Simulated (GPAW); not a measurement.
Computed results, one entry a study.

## Quasiparticle gap of GaP (R-3m) in GPAW

Symmetry: R-3m, No. 166, trigonal system. Conventional cell: a = 3.886 Å, b = 3.886 Å, c = 19.292 Å, α = 90.00°, β = 90.00°, γ = 120.00°. Nearest to Ga lie 3 P at 2.40 Å and 1 Ga at 2.49 Å. Nearest to P lie 1 P at 2.21 Å and 3 Ga at 2.40 Å. Farther neighbours are not listed.

| Item | Value |
| --- | --- |
| method | DFT, LDA, plane waves, PAW (and 1 further level or step) |
| program | GPAW 26.7.0 |
| settings of one run | cutoff 450 eV, GPAW PAW setups 1.2.1 data release, 4×4×4 k-mesh, nbands 293 |
| cost | 3 runs, 3.4 min in all on 4 MPI ranks of Arm Neoverse V1, shared host (the runs of this entry) |
| notes | The cell and positions are those that the Materials Project relaxed with its own functionals (PBE, PBE+U or r2SCAN), kept fixed. This is not the form that GaP usually takes at ambient conditions. Limits: no spin-orbit coupling. Bands and cutoff are finite, so the gap is not at the basis limit. The miss can reach some tenths of an eV and take either sign; the mesh is an error of its own. |
| LDA gap | 0.72 eV, indirect |
| G0W0 gap on the mesh | 1.22 eV |
| GW settings | 4×4×4 mesh, 131 bands, screening to 78 eV, Godby-Needs plasmon pole |
| known limits | not at the basis limit; no spin-orbit coupling |

G0W0 moves the gap on the mesh from 0.72 eV to 1.22 eV (+0.50 eV), with Z of 0.77 and 0.79 at the edges. Only 2 of the mesh's irreducible points were corrected, so a valley elsewhere could overtake.

[Runs of the session that timed out or met a known fault of the program may be left out.]

[Hosts, paths, dates, database ids (printed as entryN), source tags and the programs' standing remarks are cut or masked in the printed files.]
